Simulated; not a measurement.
# Mo (Im-3m): phonon-mediated transition temperature, part 2 of 2

Each step names its level of theory.

So far, log mean phonon energy ħω_log (meV): step 2 (electron–phonon run: PseudoDojo files) 21.7.

### Step 3. Resistivity: finite displacements

Finite displacements in a supercell are the other road to force constants and couplings; here with the base functional.

This step: DFT PBE, scalar-relativistic, plane waves, PAW.

input.yaml reads:

```yaml
crystal:
  lattice:
    - [-1.5816411612, 1.5816411612, 1.5816411612]
    - [1.5816411612, -1.5816411612, 1.5816411612]
    - [1.5816411612, 1.5816411612, -1.5816411612]
  atoms:
    - { symbol: Mo, position: [0.0, 0.0, 0.0] }
kpoints:
  mp_grid: { grid: [9, 9, 9] }
hamiltonian:
  xc: pbe
scf:
  occupations: { method: methfessel_paxton, width: 0.2 }
output:
  eigenvalues: true
phonons:
  method: fd
  supercell: [3, 3, 3]
  temperatures: { t_max: 1000, t_step: 50 }
  qpath:
    path:
      - [[0.0, 0.0, 0.0], [0.5, -0.5, 0.5], [0.0, 0.0, 0.5], [0.0, 0.0, 0.0], [0.25, 0.25, 0.25], [0.5, -0.5, 0.5]]
      - [[0.25, 0.25, 0.25], [0.0, 0.0, 0.5]]
    npoints: 10
  electrical_resistivity:
    mesh: [16, 16, 16]
    temperatures: [20.0, 50.0, 80.0, 100.0, 150.0, 200.0, 273.0, 300.0, 400.0, 500.0, 600.0, 800.0]
  superconductivity: { mesh: [16, 16, 16], eliashberg_equations: false }
```

Run with:

```
$ dft run input.yaml --threads 4 --pin off --max-ram 10240MiB --backend cpu --events-out ev --progress --plain --runs-dir out
```

Numbers of over 12 decimals in the logs are rounded to 6 here.

The log of the run:

```text
[...]
Crystal: 27 atoms, lattice volume = 427.315 Å³
Basis set: ecut = 420 eV, 8391 PW (Γ), exchange–correlation on 120×120×120 points (8 copies of the dense FFT grid, shifted against one another)
Bands: 297, of which v1, the nominal top of the filled ones, is band 189 counted from 1 (188 counted from 0)
Symmetry: 1296 space group operations
k-points: 4 of 27
[...]
SCF iter   1: F=—  HF=-133812.993490 eV  |F-HF|=—  |Δ(HF+E_count)|=         —  Δρ=8.76e-8  dr2=3.08e-11  ethr=1.00e-12  ⟨swp⟩=3.0  Hψ=2808  notcnv=0  defer=13
[...]
SCF iter   2: F=-133812.993490 eV  HF=-133812.993490 eV  |F-HF|=2.91e-11  |Δ(HF+E_count)|=    0.00e0  S|Δr|=    0.00e0  Δρ=4.70e-8  dr2=8.47e-12  ethr=1.00e-12  ⟨swp⟩=4.5  Hψ=2748  notcnv=0
SCF 1 converged in 2 iterations: F = -133812.993490 eV  dr2 = 8.47e-12
[...]
Symmetry: 8 space group operations
k-points: 6 of 27 (time reversal used)
iter 1 solved again at ethr=1.59e-8 eV; its pass at ethr=3.10e-3 eV (dr2=6.02e-5 eV) is discarded
[...]
SCF iter   7: F=-133812.993450 eV  HF=-133812.993450 eV  |F-HF|=0.00e0  |Δ(HF+E_count)|=  2.91e-11  S|Δr|=    0.00e0  Δρ=9.94e-9  dr2=4.02e-13  ethr=1.00e-12  ⟨swp⟩=4.0  Hψ=5140  notcnv=0
SCF 2 converged in 7 iterations: F = -133812.993450 eV  dr2 = 4.02e-13
[...]
Crystal: 1 atoms, lattice volume = 15.826 Å³
Basis set: ecut = 420 eV, 321 PW (Γ), exchange–correlation on 40×40×40 points (8 copies of the dense FFT grid, shifted against one another)
Bands: 11, of which v1, the nominal top of the filled ones, is band 7 counted from 1 (6 counted from 0)
Symmetry: 48 space group operations
k-points: 35 of 729
[...]
SCF iter   1: F=—  HF=-4956.036922 eV  |F-HF|=—  |Δ(HF+E_count)|=         —  Δρ=3.83e-3  dr2=1.10e-3  ethr=1.77e-3  ⟨swp⟩=4.9  Hψ=2059  notcnv=0
[...]
SCF iter   8: F=-4956.036796 eV  HF=-4956.036796 eV  |F-HF|=9.09e-13  |Δ(HF+E_count)|=  2.73e-11  S|Δr|=    0.00e0  Δρ=7.14e-8  dr2=2.19e-13  ethr=1.00e-12  ⟨swp⟩=2.0  Hψ=771  notcnv=0
SCF 3 converged in 8 iterations: F = -4956.036796 eV  dr2 = 2.19e-13
[...]
NSCF: frozen V_eff on 35 k-points
[...]
SCF converged after 2 iterations
[...]
Free energy (F): -133812.993490 eV
[...]
Internal energy: -133812.980082 eV  (E = F + TS)
E sigma→0 (E₀):  -133812.990138 eV
Entropy (-TS):   -0.013407 eV (-0.497 meV/atom)
Fermi energy:    20.794130 eV
[...]
--- Band table (eV) ---
  k-point 0: bands = [... 185 lower, 21.4899, 21.4899, 21.4899, 21.4899, 21.4899, 21.4899, 21.4899, 21.4899, ... 104 higher]
  k-point 1: bands = [... 185 lower, 20.1692, 20.1692, 20.7536, 20.7536, 21.3692, 21.4814, 21.4814, 21.7114, ... 104 higher]
  k-point 2: bands = [... 185 lower, 20.6830, 20.6830, 20.6830, 21.0416, 21.0416, 21.0416, 21.0432, 21.0432, ... 104 higher]
  k-point 3: bands = [... 185 lower, 19.9262, 19.9730, 19.9730, 19.9730, 19.9730, 20.7083, 20.7083, 20.7083, ... 104 higher]
--- Phonons: 1 displaced member + reference (amplitude 0.0025 Å, Σ member SCF iterations 7) ---
  symmetry images taken by strict's conditions (phonons.symmetry_images: auto; settled by the scattering of the electrons by the phonons, which is asked for)
  ASR residual: 3.068e-4 → 0.000e0 eV/Å²; symmetrization residual: 1.066e-14 eV/Å²
  largest component of a force at the reference: 1.2e-28 eV/Å
  ASR residual per site (eV/Å²): 3.07e-4
  Γ frequencies (cm⁻¹): 0.00 0.00 0.00
[...]
--- Electrical resistivity: potentials and phonons of a 3×3×3 supercell ---
[...]
at the Fermi level of each mesh (of a tensor a third of its trace):
[...]
16×16×16                     0.3086              8.3964    0.4565    0.4201          21.641
          8×8×8                     0.3210              8.2061    0.4822    0.4574          21.982
          4×4×4                     0.3183              6.3304    0.5172    0.6876          21.912
  resistivity on the deck's mesh, µΩ·cm:
[...]
20.00     1.4223e-3              no     1.4222e-3     1.4223e-3     1.4223e-3       3.1433e-3         2.7993e-3
     50.00     1.3640e-1              no     1.3640e-1     1.3640e-1     1.3640e-1       2.0770e-1         1.5307e-1
     80.00     6.7603e-1              no     6.7603e-1     6.7603e-1     6.7603e-1       8.5312e-1         7.3567e-1
    100.00      1.1809e0              no      1.1809e0      1.1809e0      1.1809e0        1.3927e0          1.2800e0
    150.00      2.5416e0              no      2.5416e0      2.5416e0      2.5416e0        2.7946e0          2.7437e0
    200.00      3.8584e0              no      3.8584e0      3.8584e0      3.8584e0        4.1606e0          4.1574e0
    273.00      5.6831e0              no      5.6831e0      5.6831e0      5.6831e0        6.0857e0          6.1152e0
    300.00      6.3391e0              no      6.3391e0      6.3391e0      6.3391e0        6.7845e0          6.8190e0
    400.00      8.7178e0              no      8.7178e0      8.7178e0      8.7178e0        9.3431e0          9.3715e0
    500.00      1.1048e1              no      1.1048e1      1.1048e1      1.1048e1        1.1885e1          1.1872e1
    600.00      1.3348e1              no      1.3348e1      1.3348e1      1.3348e1        1.4430e1          1.4339e1
    800.00      1.7880e1              no      1.7880e1      1.7880e1      1.7880e1        1.9558e1          1.9199e1
[...]
vibrations of 27 cells: unjudged by the run; compare a larger repeat
[...]
--- Superconductivity: potentials and phonons of a 3×3×3 supercell ---
[...]
mesh         λ    ħω_log (meV)  μ* declared at (meV)
       16×16×16    0.4565          21.641               22.907
          8×8×8    0.4822          21.982               23.123
          4×4×4    0.5172          21.912               22.814
  λ by the species' shares of the modes' patterns: Mo 0.4565
[...]
0.08      2.895         2.950             -             -             -             -              -
      0.10      2.072         2.108             -             -             -             -              -
      0.12      1.401         1.423             -             -             -             -              -
      0.13      1.122         1.139             -             -             -             -              -
      0.14      0.881         0.894             -             -             -             -              -
      0.16      0.504         0.511             -             -             -             -              -
      0.20      0.107         0.108             -             -             -             -              -
[...]
vibrations of 27 cells: unjudged by the run; compare a larger repeat
[...]
```

Wall time 74 s (4 threads of Intel Xeon Platinum 8488C (Sapphire Rapids), shared host); peak memory 2.9 GiB.

This step gave:

```
volume per atom                                   : 15.83 Å³
zero point energy                                 : 0.03434 eV/cell
highest frequency, solved or plainly interpolated : 252.7 cm⁻¹
Debye temperature (second moment)                 : 351 K
resistivity at 300 K                              : 6.339 μΩ cm
coupling constant λ                               : 0.4565
density of states at the Fermi level              : 0.3086 states/eV a spin and cell
log mean phonon energy ħω_log                     : 21.64 meV
transport coupling constant λ_tr                  : 0.4201, 0.4201, 0.4201 (xx, yy, zz)
Drude plasma energy                               : 8.396, 8.396, 8.396 eV (xx, yy, zz)
resistivity times mean free path                  : 6.093, 6.093, 6.093 × 10⁻¹⁶ Ω m² (xx, yy, zz)
second-moment phonon energy ħω₂                   : 22.91 meV
coupling λ by branch                              : 0.205, 0.137, 0.114 (branches by rank of frequency)
```

Transition temperatures:

| μ* | McMillan Tc (K) | Allen–Dynes Tc (K) |
| --- | --- | --- |
| 0.08 | 2.9 | 2.95 |
| 0.1 | 2.07 | 2.11 |
| 0.12 | 1.4 | 1.42 |
| 0.13 | 1.12 | 1.14 |
| 0.14 | 0.881 | 0.894 |
| 0.16 | 0.504 | 0.511 |
| 0.2 | 0.107 | 0.108 |

### Step 4. Electron–phonon run: r2SCAN at its own relaxed cell

The functional sets the lattice constant, the bands and the force constants.

This step: DFT r2SCAN, scalar-relativistic, plane waves, PAW.

Edit input.yaml of step 3 so:

```diff
@@ -2,5 +2,5 @@
   lattice:
-    - [-1.5816411612, 1.5816411612, 1.5816411612]
-    - [1.5816411612, -1.5816411612, 1.5816411612]
-    - [1.5816411612, 1.5816411612, -1.5816411612]
+    - [-1.5767128207, 1.5767128207, 1.5767128207]
+    - [1.5767128207, -1.5767128207, 1.5767128207]
+    - [1.5767128207, 1.5767128207, -1.5767128207]
   atoms:
@@ -10,3 +10,3 @@
 hamiltonian:
-  xc: pbe
+  xc: r2scan
 scf:
@@ -16,4 +16,4 @@
 phonons:
-  method: fd
-  supercell: [3, 3, 3]
+  method: dfpt
+  qmesh: [3, 3, 3]
   temperatures: { t_max: 1000, t_step: 50 }
```

The log of the run:

```text
[...]
Crystal: 1 atoms, lattice volume = 15.679 Å³
Basis set: ecut = 500 eV, 381 PW (Γ), exchange–correlation on 100×100×100 points (125 copies of the dense FFT grid, shifted against one another)
Bands: 11, of which v1, the nominal top of the filled ones, is band 7 counted from 1 (6 counted from 0)
Symmetry: 48 space group operations
k-points: 75 of 729 (irreducible under 8 space group operations, time reversal used)
[...]
SCF iter   1: F=—  HF=-4967.610409 eV  |F-HF|=—  |Δ(HF+E_count)|=         —  Δρ=9.47e-3  dr2=1.12e-2  dr2_τ=1.92e-2  ethr=1.77e-3  ⟨swp⟩=5.0  Hψ=4825  notcnv=0
[...]
SCF iter   7: F=-4967.609766 eV  HF=-4967.609766 eV  |F-HF|=9.09e-13  |Δ(HF+E_count)|=  1.18e-11  S|Δr|=    0.00e0  Δρ=5.26e-8  dr2=2.17e-13  dr2_τ=1.48e-13  ethr=1.00e-12  ⟨swp⟩=5.1  Hψ=3080  notcnv=0
SCF 1 converged in 7 iterations: F = -4967.609766 eV  dr2 = 2.17e-13
[...]
DFPT response loops at Γ: preconditioner auto → Kerker (q_TF=auto, 2.677 Å⁻¹) (partly filled bands, converged f_vac=0.000); β = 1.00, the filter's whole step (`scf.mixing.beta` (0.50) is not read by the response loops under this deck's `scf.mixing.preconditioner`; to damp them name `kerker` or `kerker_dos`, under which they read `scf.mixing.beta`, and type it under 1.00, their step now; both keys bind the ground state too); Broyden in place of MSR1
[...]
k-points: 35 of 729
SCF iter   1: F=—  HF=-4967.610399 eV  |F-HF|=—  |Δ(HF+E_count)|=         —  Δρ=9.47e-3  dr2=1.12e-2  dr2_τ=1.93e-2  ethr=1.77e-3  ⟨swp⟩=5.0  Hψ=2247  notcnv=0
[...]
SCF iter   7: F=-4967.609766 eV  HF=-4967.609766 eV  |F-HF|=0.00e0  |Δ(HF+E_count)|=  1.91e-11  S|Δr|=    0.00e0  Δρ=4.76e-8  dr2=1.75e-13  dr2_τ=1.45e-13  ethr=1.00e-12  ⟨swp⟩=2.0  Hψ=772  notcnv=0
SCF 2 converged in 7 iterations: F = -4967.609766 eV  dr2 = 1.75e-13
[...]
SCF converged after 7 iterations
[...]
Free energy (F): -4967.609766 eV
[...]
Internal energy: -4967.608987 eV  (E = F + TS)
E sigma→0 (E₀):  -4967.609572 eV
Entropy (-TS):   -0.000779 eV (-0.779 meV/atom)
Fermi energy:    21.005724 eV
[...]
--- Band table (eV; the first three rows and the last of 75) ---
  k-point 0: bands = [... 3 lower, -14.7395, 13.3438, 19.5637, 19.5637, 19.5637, 22.8722, 22.8722, 36.2921]
  k-point 1: bands = [... 3 lower, -14.7409, 13.8969, 19.2552, 19.4911, 20.0915, 22.4751, 22.8821, 36.6524]
  k-point 2: bands = [... 3 lower, -14.7444, 15.1551, 18.5577, 19.2843, 21.5807, 22.2197, 22.9791, 36.6100]
  k-point 74: bands = [... 3 lower, -15.7252, 15.5171, 15.6071, 24.3430, 24.3430, 24.8514, 29.6777, 31.4778]
--- Phonons (Γ-DFPT): 1 representative perturbation + reference, on 75 of 729 k-points (Σ response iterations 8) ---
  k mesh reduced under 8 symmetry operations, with k and −k counted as one. Each operation leaves every solved perturbation unchanged. A smaller set is not considered because the functional reads the kinetic-energy density
  ASR residual: 3.828e-5 → 0.000e0 eV/Å²; symmetrization residual: 4.743e-20 eV/Å²
  ASR residual per site (eV/Å²): 3.83e-5
  Γ frequencies (cm⁻¹): 0.00 0.00 0.00
--- Phonons (arbitrary-q DFPT): 4 irreducible q on the 3×3×3 mesh ---
[...]
interpolated dispersion: 62 rows × 3 modes
[...]
--- Electrical resistivity: potentials and phonons of a 3×3×3 supercell ---
[...]
at the Fermi level of each mesh (of a tensor a third of its trace):
[...]
16×16×16                     0.2786              8.5147    0.4375    0.4034          22.484
          8×8×8                     0.2957              8.3796    0.4718    0.4444          22.869
          4×4×4                     0.2961              6.4468    0.5075    0.6694          22.792
  resistivity on the deck's mesh, µΩ·cm:
[...]
20.00     1.1800e-3              no     1.1800e-3     1.1800e-3     1.1800e-3       2.6608e-3         2.5907e-3
     50.00     1.1314e-1              no     1.1314e-1     1.1314e-1     1.1314e-1       1.7445e-1         1.2852e-1
     80.00     5.8847e-1              no     5.8847e-1     5.8847e-1     5.8847e-1       7.5145e-1         6.4163e-1
    100.00      1.0489e0              no      1.0489e0      1.0489e0      1.0489e0        1.2478e0          1.1375e0
    150.00      2.3181e0              no      2.3181e0      2.3181e0      2.3181e0        2.5567e0          2.5010e0
    200.00      3.5579e0              no      3.5579e0      3.5579e0      3.5579e0        3.8388e0          3.8300e0
    273.00      5.2749e0              no      5.2749e0      5.2749e0      5.2749e0        5.6434e0          5.6693e0
    300.00      5.8913e0              no      5.8913e0      5.8913e0      5.8913e0        6.2973e0          6.3295e0
    400.00      8.1236e0              no      8.1236e0      8.1236e0      8.1236e0        8.6854e0          8.7207e0
    500.00      1.0310e1              no      1.0310e1      1.0310e1      1.0310e1        1.1052e1          1.1063e1
    600.00      1.2470e1              no      1.2470e1      1.2470e1      1.2470e1        1.3418e1          1.3376e1
    800.00      1.6735e1              no      1.6735e1      1.6735e1      1.6735e1        1.8178e1          1.7943e1
[...]
vibrations of 27 cells: unjudged by the run; compare a larger repeat
[...]
--- Superconductivity: potentials and phonons of a 3×3×3 supercell ---
[...]
mesh         λ    ħω_log (meV)  μ* declared at (meV)
       16×16×16    0.4375          22.484               23.834
          8×8×8    0.4718          22.869               24.076
          4×4×4    0.5075          22.792               23.736
  λ by the species' shares of the modes' patterns: Mo 0.4375
[...]
0.08      2.533         2.579             -             -             -             -              -
      0.10      1.759         1.788             -             -             -             -              -
      0.12      1.145         1.162             -             -             -             -              -
      0.13      0.896         0.909             -             -             -             -              -
      0.14      0.684         0.694             -             -             -             -              -
      0.16      0.366         0.371             -             -             -             -              -
      0.20      0.062         0.063             -             -             -             -              -
[...]
vibrations of 27 cells: unjudged by the run; compare a larger repeat
[...]
```

Elapsed: 96 s, on 4 threads; peak memory 3.7 GiB.

Numbers from this step:

| Item | Value |
| --- | --- |
| volume per atom | 15.68 Å³ |
| zero point energy | 0.03497 eV/cell |
| highest frequency, solved or plainly interpolated | 256.1 cm⁻¹ |
| Debye temperature (second moment) | 358 K |
| resistivity at 300 K | 5.891 μΩ cm |
| coupling constant λ | 0.4375 |
| density of states at the Fermi level | 0.2786 states/eV a spin and cell |
| log mean phonon energy ħω_log | 22.48 meV |
| transport coupling constant λ_tr | 0.4034, 0.4034, 0.4034 (xx, yy, zz) |
| Drude plasma energy | 8.515, 8.515, 8.515 eV (xx, yy, zz) |
| resistivity times mean free path | 6.276, 6.276, 6.276 × 10⁻¹⁶ Ω m² (xx, yy, zz) |
| second-moment phonon energy ħω₂ | 23.83 meV |
| coupling λ by branch | 0.195, 0.131, 0.111 (branches by rank of frequency) |

Transition temperatures:

| μ* | McMillan Tc (K) | Allen–Dynes Tc (K) |
| --- | --- | --- |
| 0.08 | 2.53 | 2.58 |
| 0.1 | 1.76 | 1.79 |
| 0.12 | 1.14 | 1.16 |
| 0.13 | 0.896 | 0.909 |
| 0.14 | 0.684 | 0.694 |
| 0.16 | 0.366 | 0.371 |
| 0.2 | 0.0622 | 0.0629 |

The Eliashberg function α²F has structure finer than the step of the table below, so its rows give means over 1 meV, whole bins alone (the curve runs from 0.133 to 33.8 meV). Peaks (meV: height): α²F 23.0: 0.519, 25.1: 0.450, 29.6: 0.401; α²F tr 23.0: 0.506, 25.1: 0.435, 29.6: 0.388.

Eliashberg function α²F against phonon energy; means over each step:

| phonon energy (meV) | α²F | α²F tr |
| --- | --- | --- |
| 1 | 0 | 0 |
| 2 | 7.6e-5 | 0 |
| 3 | 5.1e-4 | 1.2e-4 |
| 4 | 0.00130 | 3.3e-4 |
| 5 | 0.00267 | 8.6e-4 |
| 6 | 0.00379 | 0.00168 |
| 7 | 0.00515 | 0.00305 |
| 8 | 0.00675 | 0.00476 |
| 9 | 0.00905 | 0.00721 |
| 10 | 0.0116 | 0.00995 |
| 11 | 0.0145 | 0.0129 |
| 12 | 0.0173 | 0.0156 |
| 13 | 0.0212 | 0.0191 |
| 14 | 0.0267 | 0.0234 |
| 15 | 0.0356 | 0.0301 |
| 16 | 0.0489 | 0.0396 |
| 17 | 0.0723 | 0.0570 |
| 18 | 0.108 | 0.0856 |
| 19 | 0.181 | 0.143 |
| 20 | 0.361 | 0.289 |
| 21 | 0.408 | 0.380 |
| 22 | 0.457 | 0.448 |
| 23 | 0.500 | 0.488 |
| 24 | 0.426 | 0.393 |
| 25 | 0.422 | 0.396 |
| 26 | 0.322 | 0.336 |
| 27 | 0.193 | 0.206 |
| 28 | 0.170 | 0.176 |
| 29 | 0.261 | 0.272 |
| 30 | 0.368 | 0.350 |
| 31 | 0.371 | 0.352 |
| 32 | 0.210 | 0.193 |
| 33 | 0.0531 | 0.0310 |

### Step 5. Outcome

```json
{
  "meshes": "q 3×3×3, k 9×9×9, scattering 16×16×16",
  "coupling constant λ": "0.438",
  "log mean phonon energy ħω_log": "22.5 meV",
  "Allen–Dynes Tc at μ* = 0.1": "1.79 K",
  "Allen–Dynes Tc at μ* = 0.13": "0.909 K"
}
```

What this shows: In the last run (r2SCAN, q 3×3×3, k 9×9×9, scattering 16×16×16), with λ = 0.44 and ħω_log = 22.5 meV, Tc at μ* = 0.13 is 0.90 K by McMillan's formula and 0.91 K by Allen and Dynes's. Allen and Dynes's formula meets the measured 0.9 K at μ* near 0.13. Raising μ* from 0.10 to 0.16 lowers the Allen–Dynes value from 1.8 to 0.37 K. By the run's own test λ is not converged in the fine mesh: it moves by 8 % between the two finest. The run's transport test calls it not converged in the mesh; ρ(300 K) moves by 14 % in the component that moves most. λ of these runs moves by 6 to 8 % between their two finest meshes, and Tc by more, so small gaps between the runs or to the measured value rank nothing. These meshes are coarse. Over the runs, λ takes the values 0.454, 0.457 and 0.438, in the order shown. μ* is a typed number, phonons are harmonic, and spin fluctuations are left out; at μ* = 0.13 McMillan's formula turns 1 % in λ into about 6.4 % in Tc.

Comparison with the measured values:

```
                                                   quantity  measured  Allen–Dynes, PBE, q 3×3×3, fine 16×16×16, PseudoDojo files  Allen–Dynes, PBE, q 3×3×3, fine 16×16×16, displacements  Allen–Dynes, r2SCAN, q 3×3×3, fine 16×16×16
superconducting transition temperature (μ* = 0.13) (kelvin)       0.9                                              1.10 (+22.2 %)                                           1.14 (+26.7 %)                                0.91 (+1.0 %)
```

Measured values from arxiv:2005.12835 (2020).

Verdict: For the superconducting transition temperature, of the levels listed nearest comes Allen–Dynes, r2SCAN, q 3×3×3, fine 16×16×16 (+1.0 %, good agreement) and farthest Allen–Dynes, PBE, q 3×3×3, fine 16×16×16, displacements (+26.7 %, a clear miss). Limits of convergence are named above.

[Logs are printed without paths, hosts, clocks, repeated set-up lines and the standing remarks that a program may print on its own settings, such as how far it seeks lower states.]

[Hosts, paths, dates, database ids (printed as entryN), source tags and the programs' standing remarks are cut or masked in the printed files.]
